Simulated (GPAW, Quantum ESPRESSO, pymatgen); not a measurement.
# TiC (Khamrabaevite): is the PBE cell converged?, part 2 of 2

A determination of TiC (Khamrabaevite) (Acta Chemica Scandinavica A 32 89 1978; from the Crystallography Open Database) has the symmetry Fm-3m by its coordinates and, in the standard setting, a = 4.3280 Å; the temperature isn't stated. Of 1 other database entry left by a screen for date, conditions and known doubts (one for each paper, copies merged, outliers from papers on other subjects dropped), 1 agrees within 0.3 % on the edges; its volume differs by -0.7 %. The calculations give a static lattice, without the thermal and zero-point expansion that the measured cell holds, so a cell somewhat smaller than measured can be the better one. Before PBE is judged against this, how far do numerical settings and the program move its result?

Plane-wave DFT relaxations.

So far. Step 4 (PBE, cutoff 735 eV): PBE, cutoff 735 eV: volume error +0.3 %, against +0.3 % for PBE; the edges move by 0.02 % at most. Step 5 (PBE, k-mesh 10×10×10): PBE, k-mesh 10×10×10: volume error +0.3 %, against +0.3 % for PBE; the edges move by 0.00 % at most.

## (6) PBE, k-mesh 17×17×17

Level of this step: DFT, PBE, plane waves, GBRV 1.5 ultrasoft potentials, scalar-relativistic, no spin, cell and ions relaxed at zero pressure, no thermal or zero-point expansion (Quantum ESPRESSO).

This run takes the base input with another k-mesh, to see whether the cell has converged in Brillouin-zone sampling.

The input, pw.in:

```
&control
  calculation = 'vc-relax'
  pseudo_dir = './'
  outdir = './tmp'
  disk_io = 'none'
  tstress = .true.
  tprnfor = .true.
  forc_conv_thr = 3.89e-04
  etot_conv_thr = 1.0e-4
  nstep = 60
/
&system
  ibrav = 0
  nat = 2
  ntyp = 2
  ecutwfc = 40
  ecutrho = 240
  occupations = 'smearing'
  smearing = 'fd'
  degauss = 0.00367
/
&electrons
  conv_thr = 1.0e-08
  mixing_beta = 0.4
  electron_maxstep = 120
/
&ions
/
&cell
  press_conv_thr = 0.15
/
ATOMIC_SPECIES
  Ti 47.867 ti_pbe_v1.4.uspp.F.UPF
  C 12.011 c_pbe_v1.2.uspp.F.UPF
CELL_PARAMETERS angstrom
  0.00000000 2.16400000 2.16400000
  2.16400000 0.00000000 2.16400000
  2.16400000 2.16400000 0.00000000
ATOMIC_POSITIONS crystal
  Ti 0.00000000 0.00000000 0.00000000
  C 0.50000000 0.50000000 0.50000000
K_POINTS automatic
  17 17 17 0 0 0
```

Command:

```
$ OMP_NUM_THREADS=1 mpirun -n 4 pw.x -nk 4 -in pw.in > pw.x.log
```

What it wrote:

```text
[banner, memory and clock lines left out]
Program PWSCF v.7.5 starts

          URL

     Message from routine setup:
     using ibrav=0 with symmetry is DISCOURAGED, use correct ibrav instead

     G-vector sticks info

     bravais-lattice index     =            0
     lattice parameter (alat)  =       5.7832  a.u.
     unit-cell volume          =     136.7724 (a.u.)^3
     number of atoms/cell      =            2
[...]
Computing stress (Cartesian axis) and pressure

     negative rho (up, down):  1.017E-03 0.000E+00
          total   stress  (Ry/bohr**3)                   (kbar)     P=        0.10
[...]
0.00000000   0.00000069   0.00000000            0.00        0.10        0.00
  -0.00000000   0.00000000   0.00000069           -0.00        0.00        0.10

     Message from routine punch:
     Nothing written, as per user request (disk_io='none')

     [... timings left out ...]
[key lines of the parts left out:]
!    total energy              =    -130.86283233 Ry
the Fermi energy is    14.7140 ev
convergence has been achieved in  15 iterations
```

Elapsed: 16 s, on 4 MPI ranks of Arm Neoverse V2, shared host; peak memory 0.24 GiB; 65 s of CPU time.

Conventional cell: a = 4.3321 Å (+0.10 %); volume 10.163 Å³ an atom.

PBE, k-mesh 17×17×17: volume error +0.3 %, against +0.3 % for PBE; the edges move by 0.00 % at most.

## (7) PBE (GPAW)

PBE is run once more in GPAW, as an independent check.

An ASE script drives it: GPAW 26.7.0, plane waves to 700 eV, k-mesh 13×13×13, Fermi–Dirac 0.05 eV, symmetry fixed, BFGS on atoms and cell to 0.01 eV/Å.

Command:

```
$ OMP_NUM_THREADS=1 mpirun -n 4 gpaw python run.py > run.log
```

What it wrote:

```text
Step     Time          Energy          fmax
BFGS:    0 --:--:--      -17.550500        0.080279
BFGS:    1 --:--:--      -17.550906        0.052344
BFGS:    2 --:--:--      -17.551397        0.000243
converged: True
cell: [ 3.06541  3.06541  3.06541 60.      60.      60.     ]
pressure (GPa): 0.004
```

Conventional cell: a = 4.3351 Å (+0.16 %); volume 10.184 Å³ an atom.

PBE (GPAW): volume error +0.5 %, against +0.3 % for PBE; the edges move by 0.07 % at most.

## (8) PBE (QE, PseudoDojo)

Quantum ESPRESSO runs PBE again with another set of potentials, PseudoDojo 0.4.1 norm-conserving, and a cutoff of 1143 eV that wasn't tested.

Changes to pw.in since step 6:

```diff
@@ -15,4 +15,4 @@
   ntyp = 2
-  ecutwfc = 40
-  ecutrho = 240
+  ecutwfc = 84
+  ecutrho = 336
   occupations = 'smearing'
@@ -32,4 +32,4 @@
 ATOMIC_SPECIES
-  Ti 47.867 ti_pbe_v1.4.uspp.F.UPF
-  C 12.011 c_pbe_v1.2.uspp.F.UPF
+  Ti 47.867 Ti.upf
+  C 12.011 C.upf
 CELL_PARAMETERS angstrom
@@ -42,2 +42,2 @@
 K_POINTS automatic
-  17 17 17 0 0 0
+  13 13 13 0 0 0
```

Command:

```
$ OMP_NUM_THREADS=1 mpirun -n 4 pw.x -nk 4 -in pw.in > pw.x.log
```

What it wrote:

```text
[banner, memory and clock lines left out]
Program PWSCF v.7.5 starts

          URL

     Message from routine setup:
     using ibrav=0 with symmetry is DISCOURAGED, use correct ibrav instead

     G-vector sticks info

     bravais-lattice index     =            0
     lattice parameter (alat)  =       5.7832  a.u.
     unit-cell volume          =     136.7724 (a.u.)^3
     number of atoms/cell      =            2
[...]
Total force =     0.000000     Total SCF correction =     0.000000

     Computing stress (Cartesian axis) and pressure

          total   stress  (Ry/bohr**3)                   (kbar)     P=        0.02
[...]
-0.00000000   0.00000015   0.00000000           -0.00        0.02        0.00
  -0.00000000   0.00000000   0.00000015           -0.00        0.00        0.02

     Message from routine punch:
     Nothing written, as per user request (disk_io='none')

     [... timings left out ...]
[key lines of the parts left out:]
!    total energy              =    -130.88180994 Ry
the Fermi energy is    14.7279 ev
convergence has been achieved in  15 iterations
```

Wall time 24 s (4 MPI ranks); peak memory 0.23 GiB.

Conventional cell: a = 4.3332 Å (+0.12 %); volume 10.171 Å³ an atom.

PBE (QE, PseudoDojo): volume error +0.4 %, against +0.3 % for PBE; the edges move by 0.02 % at most.

## (9) Side by side

| run | Δa (%) | ΔV (%) | wall time |
| --- | --- | --- | --- |
| PBE | +0.10 | +0.3 | 10 s |
| PBE, k-mesh 6×6×6 | +0.11 | +0.3 | 3.6 s |
| PBE, cutoff 735 eV | +0.11 | +0.3 | 16 s |
| PBE, k-mesh 10×10×10 | +0.10 | +0.3 | 6.2 s |
| PBE, k-mesh 17×17×17 | +0.10 | +0.3 | 16 s |
| PBE (GPAW) | +0.16 | +0.5 | – |
| PBE (QE, PseudoDojo) | +0.12 | +0.4 | 24 s |

Quantum ESPRESSO times are on 4 MPI ranks of Arm Neoverse V2, shared host.

## (10) Outcome

```json
{
 "measured volume": "10.134 Å³ an atom",
 "PBE, base settings": "10.163 Å³ an atom (+0.3 %)",
 "range over the runs of the table": "+0.3 to +0.5 %"
}
```

Among the runs of the table, settings and programs move the PBE volume by 0.2 points at most (PBE (GPAW)) and single edges by 0.07 %, against a volume error of +0.3 % in the base run. A denser mesh and a higher cutoff move no edge by more than 0.02 %. Across programs and their potentials the volume differs by +0.2 points (PBE (GPAW)) and +0.1 points (PBE (QE, PseudoDojo)); their own cutoffs and meshes weren't tested, so this compares set-ups and not programs. Thermal and zero-point motion add to the measured volume, from a few tenths of a percent in stiff or open networks to a few percent in soft salts, soft metals and crystals of the lightest elements. A static lattice lacks it, so the fair target lies below the measured volume, by an amount that wasn't calculated. The other entries differ from the reference by up to 0.7 % in volume. Carbides, nitrides and borides of transition metals are often short of the light element, which shifts the measured edge. The series held 12 more runs that this account leaves out, of which 2 used unsound settings on purpose. Their results may lie outside the ranges given here.

[Logs are printed without paths, hosts, clocks, repeated set-up lines and the standing remarks that a program may print on its own settings, such as how far it seeks lower states.]

[Hosts, paths, dates, database ids (printed as entryN), source tags and the programs' standing remarks are cut or masked in the printed files.]

[Quantum ESPRESSO's closing line is left out.]
